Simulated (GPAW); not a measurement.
Two runs on CaS (Oldhamite).

The database entry behind the starting cell differs from later determinations by our own check (0.1 to 0.3 % short, probably kX units), so it need not match the best structure at ambient conditions.

```xyz
2
Lattice="0.0000 2.8430 2.8430 2.8430 0.0000 2.8430 2.8430 2.8430 0.0000" Properties=species:S:1:pos:R:3 pbc="T T T"
Ca    0.0000    0.0000    0.0000
S     2.8430    2.8430    2.8430
```

The cell and positions come from the Crystallography Open Database and are kept as given unless a step says otherwise.

The first (GPAW, G0W0 on LDA, PAW, 4×4×4 mesh, 191 bands, screening to 150 eV, Godby-Needs plasmon pole) moved the gap on the mesh from 2.16 eV to 4.17 eV.

Question: What gap does the second give (GPAW, G0W0 on LDA, PAW, 4×4×4 mesh, 191 bands, screening to 150 eV, full frequency, Hilbert transform)?

4.22 eV, that is +0.06 eV from the first. These two treatments agree here; that need not hold for other pole counts or grids.

These stock PAW sets were not made for GW.

In the G0W0 run levels were corrected at 2 k points alone, so a gap called «on the mesh» is the least over those, and an edge elsewhere would be missed.

Measured cost of this study's runs, whether or not they are used above (GPAW, LDA, CaS, 2 atoms, cutoff 450 eV), all on 4 MPI ranks of Arm Neoverse V2, shared host:

| run | k-mesh | bands | screening cutoff | frequencies | wall time |
| --- | --- | --- | --- | --- | --- |
| SCF | 8×8×8 | – | – | – | 3.8 s |
| states at fixed density | 4×4×4 | 422 | – | – | 5.2 s |
| G0W0 | 4×4×4 | 191 | 150 eV | plasmon pole | 34 s |
| G0W0 | 4×4×4 | 191 | 150 eV | full frequency | 80 s |

Each time is that of one step. Some steps read the files of earlier runs, which need not all be listed here.

[Paths, hosts, dates, memory and timing lines, banners, echoed tables and standing remarks are left out of the program output.]

[Logs are printed without paths, hosts, clocks, repeated set-up lines and the standing remarks that a program may print on its own settings, such as how far it seeks lower states.]

[Runs of the session that timed out or met a known fault of the program may be left out.]

[Hosts, paths, dates, database ids (printed as entryN), source tags and the programs' standing remarks are cut or masked in the printed files.]
